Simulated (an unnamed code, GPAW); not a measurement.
# Accuracy in the optics of SiS2 (model structure)

How far do the settings move the optical read-outs of SiS2 (model structure)? The structure is a model built here, which may or may not match a known phase. The cell is first relaxed with the unnamed code.

Program: GPAW 26.7.0. Level of theory: DFT, LDA, plane-wave PAW (GPAW data sets), scalar-relativistic, RPA, optical limit. Results are calculated unless marked as measured.

Most raw output is cut from this account.

### 1. Starting point

The cell holds 3 atoms: 2 S and 1 Si. Cell: a = 3.402 Å, b = 3.402 Å, c = 29.282 Å, α = 90.0°, β = 90.0°, γ = 90.0°. All Ge replaced by Si in a single layer of GeS2. Vacuum lies along c. The height across the vacuum is the one that the program set for its solve, not the one typed.

### 2. Relaxation

The structure was built or cut out here, so it is relaxed before any spectrum is computed.

This step: DFT, LDA, plane-wave PAW, default files, scalar-relativistic, relaxation (unnamed code).

input.yaml

```yaml
crystal:
  lattice:
    - [3.40175097, 0.0, 0.0]
    - [0.0, 3.40175097, 0.0]
    - [0.0, 0.0, 18.80997154]
  atoms:
    - { symbol: S, position: [0.0, 0.0, 0.57286028] }
    - { symbol: S, position: [0.5, 0.5, 0.42713972] }
    - { symbol: Si, position: [0.0, 0.5, 0.5] }
  periodic: [true, true, false]
kpoints:
  mp_grid: { grid: [7, 7, 1] }
scf:
  occupations: { method: fermi_dirac, width: 0.05 }
hamiltonian:
  xc: lda
output:
  forces: true
  stress: true
relax:
  f_tol: 0.02
  max_steps: 50
  cell: {}
```

The run is started by

```bash
$ dft run input.yaml --threads 1 --pin off --max-ram 4096MiB --backend cpu --events-out ev --progress --plain --runs-dir out
```

Wall time 13 s (1 thread of Arm Neoverse V2, shared host); peak memory 0.36 GiB.

With the open boundary the program solves in a cell lengthened to 29.3 Å along the normal; volumes below are of that cell.

Step by step:

| step | energy less that of the first step (eV) | largest force component (eV/Å) | volume (Å³) |
| --- | --- | --- | --- |
| 1 | 0.0000 | 0.6641 | 338.85 |
| 2 | -0.0590 | 0.2421 | 329.14 |
| 3 | -0.0691 | 0.0077 | 321.46 |
| 4 | -0.0693 | 0.0152 | 322.96 |
| 5* | -0.0690 | 0.0153 | 322.96 |

Relaxation steps marked * repeat the geometry before them on a plane-wave basis chosen anew for their cell, so energy and pressure can jump there.

Forces are held to the 8 operations that the run works with; a distortion that breaks them can't arise in this run.

| cell as run | before | after | change |
| --- | --- | --- | --- |
| a (Å) | 3.402 | 3.321 | -2.4 % |
| b (Å) | 3.402 | 3.321 | -2.4 % |

The atoms that moved most (Å, along periodic axes as changes of fractional coordinates times the final cell, across vacuum about the mean position):

| atom | dx | dy | dz | length |
| --- | --- | --- | --- | --- |
| S1 | 0.000 | 0.000 | -0.024 | 0.024 |
| S2 | 0.000 | 0.000 | 0.024 | 0.024 |

The relaxed structure:

```xyz
3
Lattice="3.3210 0.0000 0.0000 0.0000 3.3210 0.0000 0.0000 0.0000 29.2820" Properties=species:S:1:pos:R:3
S     0.0000    0.0000   10.7514
S     1.6605    1.6605    8.0586
Si    0.0000    1.6605    9.4050
```

The relaxation ends with a largest force component of 0.015 eV/Å.

### 3. Ground state

The self-consistent density comes first; it also tells whether there is a gap, which decides the occupations and the need for a Drude term.

This step: DFT, LDA, plane-wave PAW (GPAW data sets), scalar-relativistic, ground state (GPAW 26.7.0).

The cell differs from the one that the last finished run ended in (c 29.282 → 18.810 Å).

gs.py

```python
from ase import Atoms
from ase.dft.bandgap import bandgap
from gpaw import GPAW, PW, FermiDirac

atoms = Atoms(['S', 'S', 'Si'],
              cell=[[3.321025982000, 0.000000000000, 0.000000000000],
                    [0.000000000000, 3.321025982000, 0.000000000000],
                    [0.000000000000, 0.000000000000, 18.809971540000]],
              scaled_positions=[[1.000000000000, 0.000000000000, 0.571577754700],
                                [0.500000000000, 0.500000000000, 0.428422245300],
                                [1.000000000000, 0.500000000000, 0.500000000000]],
              pbc=[True, True, False])
atoms.calc = GPAW(mode=PW(450), xc='LDA', kpts={'size': (7, 7, 1), 'gamma': True},
                  occupations=FermiDirac(0.05), maxiter=150, txt='gs.txt')
print('energy (eV)', atoms.get_potential_energy())
print('Fermi level (eV)', atoms.calc.get_fermi_level())
print('valence electrons', atoms.calc.get_number_of_electrons())
print('gap (eV)', bandgap(atoms.calc, output=None)[0])
print('direct gap (eV)', bandgap(atoms.calc, direct=True, output=None)[0])
atoms.calc.write('gs.gpw')
```

The run is started by

```bash
$ OMP_NUM_THREADS=1 python gs.py
```

Read-outs, printed or worked out from the files:

- energy: -16.92 eV
- Fermi energy: -1.837 eV
- gap on the k-mesh: 1.556 eV
- direct gap on the mesh: 2.107 eV
- electrons: 16

There is a gap, 1.56 eV on this mesh (points off the mesh can give less), so no carriers' term is needed.

### 4. Bands for the response

At the fixed density, many empty bands are solved on the mesh of the response, since the spectrum sums over them.

This step: DFT, LDA, plane-wave PAW (GPAW data sets), scalar-relativistic, bands at fixed density (GPAW 26.7.0).

nscf.py

```python
from ase.dft.bandgap import bandgap
from gpaw import GPAW, FermiDirac

calc = GPAW('gs.gpw').fixed_density(kpts={'size': (20, 20, 1), 'gamma': True}, nbands=50, convergence={'bands': 44},
                                    occupations=FermiDirac(0.001), txt='nscf.txt')
print('gap (eV)', bandgap(calc, output=None)[0])
print('direct gap (eV)', bandgap(calc, direct=True, output=None)[0])
print('top band over the Fermi level (eV)', min(calc.get_eigenvalues(kpt=k)[43] for k in range(len(calc.get_ibz_k_points()))) - calc.get_fermi_level())
calc.write('full.gpw', mode='all')
```

The run is started by

```bash
$ OMP_NUM_THREADS=1 python nscf.py
```

Numbers from this step:

```
gap on the k-mesh : 1.521 eV
```

### 5. Dielectric function, RPA

Transitions between filled and empty bands, summed over the zone, give the optical response, so mesh, band count and broadening shape it.

The induced potential is part of this response.

This step: DFT, LDA, plane-wave PAW (GPAW data sets), scalar-relativistic, RPA, optical limit (GPAW 26.7.0).

df.py

```python
from gpaw.response.df import DielectricFunction

df = DielectricFunction('full.gpw', frequencies={'type': 'nonlinear', 'domega0': 0.03, 'omega2': 8},
                        ecut=30,
                        eta=0.05,
                        nbands=44,
                        truncation='2D',
                        txt='df.txt')
for direction in ['x', 'z']:
    df.get_polarizability(xc='RPA', direction=direction, filename=f'df_{direction}.csv')
```

The run is started by

```bash
$ OMP_NUM_THREADS=1 python df.py
```

Numbers from this step:

```
static polarisability along x : 1.921 Å
```

The absorbance of the free sheet, E ∥ x has structure finer than the step of the table below, so its rows give means over 0.5 eV, whole bins alone (the curve runs from 0 to 16.5 eV). Peaks (eV: height): 5.47: 21.7, 5.87: 27.0, 6.87: 13.0, 8.15: 13.1, 8.83: 13.4.

Sum at mesh points, not converged in k; values under the direct gap are tails of Lorentzian lines. Absorbance of the free sheet, E ∥ x against photon energy; means over each step:

photon energy (eV), absorbance of the free sheet, E ∥ x (%) and a bar:
```
      0.5        0.0 
      1.0        0.0 
      1.5        0.0 
      2.0        0.0 
      2.5        0.1 
      3.0        0.3 
      3.5        0.3 
      4.0        0.9 #
      4.5        1.6 ###
      5.0        6.2 ##########
      5.5       18.1 ##############################
      6.0       17.9 ##############################
      6.5        9.9 ################
      7.0        9.7 ################
      7.5        8.7 ##############
      8.0       11.7 ###################
      8.5       10.0 #################
      9.0       12.0 ####################
      9.5       10.9 ##################
     10.0        8.6 ##############
     10.5        7.9 #############
     11.0        7.2 ############
     11.5        7.3 ############
     12.0        6.4 ###########
     12.5        5.9 ##########
     13.0        4.9 ########
     13.5        4.7 ########
     14.0        4.1 #######
     14.5        3.0 #####
     15.0        3.4 ######
     15.5        2.8 #####
     16.0        2.5 ####
```

### 6. Broadening, 0.5 eV

Only the lines' width or shape changes, not the transitions.

df.py

```python
from gpaw.response.df import DielectricFunction

df = DielectricFunction('full.gpw', frequencies={'type': 'nonlinear', 'domega0': 0.03, 'omega2': 8},
                        ecut=30,
                        eta=0.5,
                        nbands=44,
                        truncation='2D',
                        txt='df.txt')
for direction in ['x']:
    df.get_polarizability(xc='RPA', direction=direction, filename=f'df_{direction}.csv')
```

The run is started by

```bash
$ OMP_NUM_THREADS=1 python df.py
```

This step gave:

```
static polarisability along x : 1.909 Å
strongest absorbance peak     : 5.821 eV
peak absorbance               : 13.57 %
```

The absorbance of the free sheet has structure finer than the step of the table below, so its rows give means over 0.5 eV, whole bins alone (the curve runs from 0 to 16.5 eV). Peaks (eV: height): base run 5.47: 21.7, 5.87: 27.0, 6.87: 13.0, 8.15: 13.1, 8.83: 13.4; broadening, 0.5 eV 5.82: 13.6.

The runs together. The absorbance of the free sheet by photon energy; means over each step:

| photon energy (eV) | base run (%) | broadening, 0.5 eV (%) |
| --- | --- | --- |
| 0.5 | 8.4e-4 | 0.00825 |
| 1.0 | 0.00337 | 0.0329 |
| 1.5 | 0.00855 | 0.0814 |
| 2.0 | 0.0304 | 0.172 |
| 2.5 | 0.127 | 0.332 |
| 3.0 | 0.250 | 0.579 |
| 3.5 | 0.260 | 0.988 |
| 4.0 | 0.864 | 1.84 |
| 4.5 | 1.58 | 3.61 |
| 5.0 | 6.20 | 7.31 |
| 5.5 | 18.1 | 12.1 |
| 6.0 | 17.9 | 13.0 |
| 6.5 | 9.90 | 11.0 |
| 7.0 | 9.69 | 9.79 |
| 7.5 | 8.65 | 9.53 |
| 8.0 | 11.7 | 10.1 |
| 8.5 | 10.00 | 10.3 |
| 9.0 | 12.0 | 10.4 |
| 9.5 | 10.9 | 9.89 |
| 10.0 | 8.61 | 8.89 |
| 10.5 | 7.87 | 8.02 |
| 11.0 | 7.18 | 7.51 |
| 11.5 | 7.33 | 7.10 |
| 12.0 | 6.40 | 6.54 |
| 12.5 | 5.91 | 5.96 |
| 13.0 | 4.90 | 5.33 |
| 13.5 | 4.69 | 4.85 |
| 14.0 | 4.11 | 4.35 |
| 14.5 | 3.04 | 3.85 |
| 15.0 | 3.42 | 3.57 |
| 15.5 | 2.82 | 3.25 |
| 16.0 | 2.52 | 2.96 |

The static polarisability goes from 1.92 to 1.91 Å.

### 7. Another setting tried

In this try the input is made faulty on purpose, to show what that does.

df.py: that of step 6 with these lines changed.

```diff
@@ -4,4 +4,4 @@
                         ecut=30,
-                        eta=0.5,
-                        nbands=44,
+                        eta=0.05,
+                        nbands=9,
                         truncation='2D',
```

The run is started by

```bash
$ OMP_NUM_THREADS=1 python df.py
```

The run finished. A setting was moved off its sound value on purpose, so it serves as a test and not as the result.

The fault put into the input: too few bands in the response.

The base run's input doesn't have this fault.

The static polarisability goes from 1.92 to 0.869 Å.

The absorbance of the free sheet has structure finer than the step of the table below, so its rows give means over 0.5 eV, whole bins alone (the curve runs from 0 to 16.5 eV). Peaks (eV: height): sound run 5.47: 21.7, 5.87: 27.0, 6.87: 13.0, 8.15: 13.1, 8.83: 13.4; this run 5.47: 17.1, 5.87: 25.0, 6.82: 12.2, 8.03: 4.45.

The runs together. Absorbance of the free sheet against photon energy; means over each step:

| photon energy (eV) | sound run (%) | this run (%) |
| --- | --- | --- |
| 0.5 | 8.4e-4 | 4.8e-4 |
| 1.0 | 0.00337 | 0.00195 |
| 1.5 | 0.00855 | 0.00507 |
| 2.0 | 0.0304 | 0.0235 |
| 2.5 | 0.127 | 0.0976 |
| 3.0 | 0.250 | 0.0730 |
| 3.5 | 0.260 | 0.101 |
| 4.0 | 0.864 | 0.688 |
| 4.5 | 1.58 | 0.936 |
| 5.0 | 6.20 | 2.53 |
| 5.5 | 18.1 | 13.7 |
| 6.0 | 17.9 | 14.6 |
| 6.5 | 9.90 | 7.41 |
| 7.0 | 9.69 | 6.03 |
| 7.5 | 8.65 | 2.04 |
| 8.0 | 11.7 | 3.26 |
| 8.5 | 10.00 | 1.20 |
| 9.0 | 12.0 | 0.324 |
| 9.5 | 10.9 | 0.145 |
| 10.0 | 8.61 | 0.107 |
| 10.5 | 7.87 | 0.148 |
| 11.0 | 7.18 | 0.434 |
| 11.5 | 7.33 | 0.192 |
| 12.0 | 6.40 | 0.0357 |
| 12.5 | 5.91 | 0.0263 |
| 13.0 | 4.90 | 0.0220 |
| 13.5 | 4.69 | 0.0192 |
| 14.0 | 4.11 | 0.0174 |
| 14.5 | 3.04 | 0.0221 |
| 15.0 | 3.42 | 0.0504 |
| 15.5 | 2.82 | 0.0554 |
| 16.0 | 2.52 | 0.0699 |

### 8. Fewer bands

Transitions reach only as high as the empty bands summed, and the bands left out also lower the static response.

df.py: that of step 7 with these lines changed.

```diff
@@ -5,3 +5,3 @@
                         eta=0.05,
-                        nbands=9,
+                        nbands=20,
                         truncation='2D',
```

The run is started by

```bash
$ OMP_NUM_THREADS=1 python df.py
```

Numbers from this step:

| Property | Result |
| --- | --- |
| static polarisability along x | 1.874 Å |

The runs together. Table of absorbance of the free sheet by photon energy; read off at these points:

| photon energy (eV) | base run (%) | fewer bands (%) |
| --- | --- | --- |
| 0.50 | 7.7e-4 | 7.6e-4 |
| 1.00 | 0.00327 | 0.00321 |
| 1.50 | 0.00832 | 0.00814 |
| 2.00 | 0.0224 | 0.0218 |
| 2.50 | 0.157 | 0.152 |
| 3.00 | 0.241 | 0.238 |
| 3.50 | 0.345 | 0.344 |
| 4.00 | 0.701 | 0.676 |
| 4.50 | 1.40 | 1.35 |
| 5.00 | 5.88 | 5.41 |
| 5.50 | 20.5 | 19.8 |
| 5.87 | 26.8 | - |
| 6.00 | 16.2 | - |
| 6.50 | 9.79 | - |
| 6.87 | 13.0 | - |
| 7.00 | 9.24 | - |
| 7.50 | 7.63 | - |
| 8.00 | 11.5 | - |
| 8.15 | 13.1 | - |
| 8.50 | 9.13 | - |
| 8.83 | 13.3 | - |
| 9.00 | 12.0 | - |
| 9.50 | 12.0 | - |
| 10.00 | 8.59 | - |
| 10.50 | 7.87 | - |
| 11.00 | 7.00 | - |
| 11.50 | 7.12 | - |
| 12.00 | 5.74 | - |
| 12.50 | 5.81 | - |
| 13.00 | 4.86 | - |
| 13.50 | 4.68 | - |
| 14.00 | 4.19 | - |
| 14.50 | 2.84 | - |
| 15.00 | 3.48 | - |
| 15.50 | 2.68 | - |
| 16.00 | 2.64 | - |
| 16.50 | 2.20 | - |

The static polarisability goes from 1.92 to 1.87 Å.

### 9. Scissors of 2 eV

A scissors shift moves all empty bands up rigidly, as a cheap stand-in for the quasiparticle correction.

df.py: that of step 8 with these lines changed.

```diff
@@ -5,4 +5,5 @@
                         eta=0.05,
-                        nbands=20,
+                        nbands=44,
                         truncation='2D',
+                        eshift=2,
                         txt='df.txt')
```

The run is started by

```bash
$ OMP_NUM_THREADS=1 python df.py
```

Numbers from this step:

| Quantity | Value |
| --- | --- |
| static polarisability along x | 1.506 Å |

The absorbance of the free sheet has structure finer than the step of the table below, so its rows give means over 0.5 eV, whole bins alone (the curve runs from 0 to 16.5 eV). Peaks (eV: height): base run 5.47: 21.7, 5.87: 27.0, 6.87: 13.0, 8.15: 13.1, 8.83: 13.4; scissors of 2 eV 7.44: 26.9, 7.85: 32.4, 8.83: 16.3, 10.17: 15.8, 10.88: 15.6.

The runs together. Absorbance of the free sheet against photon energy; means over each step:

| photon energy (eV) | base run (%) | scissors of 2 eV (%) |
| --- | --- | --- |
| 0.5 | 8.4e-4 | 3.4e-4 |
| 1.0 | 0.00337 | 0.00133 |
| 1.5 | 0.00855 | 0.00308 |
| 2.0 | 0.0304 | 0.00579 |
| 2.5 | 0.127 | 0.00983 |
| 3.0 | 0.250 | 0.0159 |
| 3.5 | 0.260 | 0.0257 |
| 4.0 | 0.864 | 0.0659 |
| 4.5 | 1.58 | 0.233 |
| 5.0 | 6.20 | 0.418 |
| 5.5 | 18.1 | 0.412 |
| 6.0 | 17.9 | 1.28 |
| 6.5 | 9.90 | 2.26 |
| 7.0 | 9.69 | 8.38 |
| 7.5 | 8.65 | 22.9 |
| 8.0 | 11.7 | 22.3 |
| 8.5 | 10.00 | 12.7 |
| 9.0 | 12.0 | 12.2 |
| 9.5 | 10.9 | 10.8 |
| 10.0 | 8.61 | 14.3 |
| 10.5 | 7.87 | 12.2 |
| 11.0 | 7.18 | 14.4 |
| 11.5 | 7.33 | 13.1 |
| 12.0 | 6.40 | 10.3 |
| 12.5 | 5.91 | 9.41 |
| 13.0 | 4.90 | 8.53 |
| 13.5 | 4.69 | 8.71 |
| 14.0 | 4.11 | 7.57 |
| 14.5 | 3.04 | 7.00 |
| 15.0 | 3.42 | 5.78 |
| 15.5 | 2.82 | 5.52 |
| 16.0 | 2.52 | 4.84 |

The static polarisability goes from 1.92 to 1.51 Å.

### 10. Coarser mesh, 10×10×1

The spectrum is a sum over the zone, so the mesh is the first thing to converge.

This step: DFT, LDA, plane-wave PAW (GPAW data sets), scalar-relativistic, bands at fixed density (GPAW 26.7.0).

nscf.py: that of step 4 with these lines changed.

```diff
@@ -3,3 +3,3 @@
 
-calc = GPAW('gs.gpw').fixed_density(kpts={'size': (20, 20, 1), 'gamma': True}, nbands=50, convergence={'bands': 44},
+calc = GPAW('gs.gpw').fixed_density(kpts={'size': (10, 10, 1), 'gamma': True}, nbands=50, convergence={'bands': 44},
                                     occupations=FermiDirac(0.001), txt='nscf.txt')
```

The run is started by

```bash
$ OMP_NUM_THREADS=1 python nscf.py
```

### 11. Dielectric function on the coarser mesh, 10×10×1

A change of the response mesh tests the sum over the zone.

This step: DFT, LDA, plane-wave PAW (GPAW data sets), scalar-relativistic, RPA, optical limit (GPAW 26.7.0).

df.py: that of step 9 with these lines changed.

```diff
@@ -7,3 +7,2 @@
                         truncation='2D',
-                        eshift=2,
                         txt='df.txt')
```

The run is started by

```bash
$ OMP_NUM_THREADS=1 python df.py
```

Numbers from this step:

* static polarisability along x: 1.932 Å

The sum runs over mesh points 0.19 Å⁻¹ apart with no interpolation, so peaks are partly noise of the mesh and static values carry its error.

The absorbance of the free sheet has structure finer than the step of the table below, so its rows give means over 0.5 eV, whole bins alone (the curve runs from 0 to 16.5 eV). Peaks (eV: height): base run 5.47: 21.7, 5.87: 27.0, 6.87: 13.0, 8.15: 13.1, 8.83: 13.4; dielectric function on the coarser mesh, 10×10×1 5.42: 27.3, 6.87: 21.0, 7.91: 12.3, 9.02: 14.6, 9.55: 13.9, 11.33: 10.7.

The runs together. The absorbance of the free sheet by photon energy; means over each step:

| photon energy (eV) | base run (%) | dielectric function on the coarser mesh, 10×10×1 (%) |
| --- | --- | --- |
| 0.5 | 8.4e-4 | 8.7e-4 |
| 1.0 | 0.00337 | 0.00351 |
| 1.5 | 0.00855 | 0.00915 |
| 2.0 | 0.0304 | 0.0384 |
| 2.5 | 0.127 | 0.195 |
| 3.0 | 0.250 | 0.174 |
| 3.5 | 0.260 | 0.306 |
| 4.0 | 0.864 | 0.780 |
| 4.5 | 1.58 | 1.59 |
| 5.0 | 6.20 | 7.02 |
| 5.5 | 18.1 | 20.2 |
| 6.0 | 17.9 | 11.6 |
| 6.5 | 9.90 | 11.1 |
| 7.0 | 9.69 | 13.2 |
| 7.5 | 8.65 | 9.02 |
| 8.0 | 11.7 | 10.6 |
| 8.5 | 10.00 | 8.89 |
| 9.0 | 12.0 | 12.3 |
| 9.5 | 10.9 | 12.0 |
| 10.0 | 8.61 | 8.22 |
| 10.5 | 7.87 | 6.53 |
| 11.0 | 7.18 | 6.98 |
| 11.5 | 7.33 | 9.28 |
| 12.0 | 6.40 | 6.02 |
| 12.5 | 5.91 | 5.37 |
| 13.0 | 4.90 | 4.63 |
| 13.5 | 4.69 | 4.67 |
| 14.0 | 4.11 | 3.96 |
| 14.5 | 3.04 | 3.37 |
| 15.0 | 3.42 | 3.45 |
| 15.5 | 2.82 | 2.85 |
| 16.0 | 2.52 | 2.51 |

The static polarisability goes from 1.92 to 1.93 Å.

### 12. Result

Missteps, static runs and runs along another axis are left out of this table.

Results by setting:

| no. | run | static polarisability along x (Å) |
| --- | --- | --- |
| 1 | dielectric function, RPA | 1.921 |
| 2 | broadening, 0.5 eV | 1.909 |
| 3 | fewer bands | 1.874 |
| 4 | scissors of 2 eV | 1.506 |
| 5 | dielectric function on the coarser mesh, 10×10×1 | 1.932 |

### 13. What came out

- static polarisability along x: 1.92 Å

In words: The static polarisability, missteps apart, moves most in “scissors of 2 eV” (-22 %) and “fewer bands” (-2 %). It changes by under 1 % in “broadening, 0.5 eV” and “dielectric function on the coarser mesh, 10×10×1”. On the mesh the gap is 1.52 eV and the least direct gap 2.11 eV, so on this mesh the band edges lie at different points. Across the runs of step 12 the static polarisability along x runs from 1.51 Å (scissors of 2 eV) to 1.93 Å (dielectric function on the coarser mesh, 10×10×1). Excitons and phonon-assisted transitions are missing; LDA gaps are as a rule too small, which pulls the onset down and the polarisability up. The curves end at 17 eV, about where the summed bands run out. GPAW gives the polarisability directly, with the Coulomb interaction cut off across the sheet. In the base run the sum runs over mesh points 0.09 Å⁻¹ apart with no interpolation, so peaks are partly noise of the mesh and static values carry its error.

[Machine, clock and banner lines and Python warnings are left out of the logs.]

[Logs are printed without paths, hosts, clocks, repeated set-up lines and the standing remarks that a program may print on its own settings, such as how far it seeks lower states.]

[Hosts, paths, dates, database ids (printed as entryN), source tags and the programs' standing remarks are cut or masked in the printed files.]
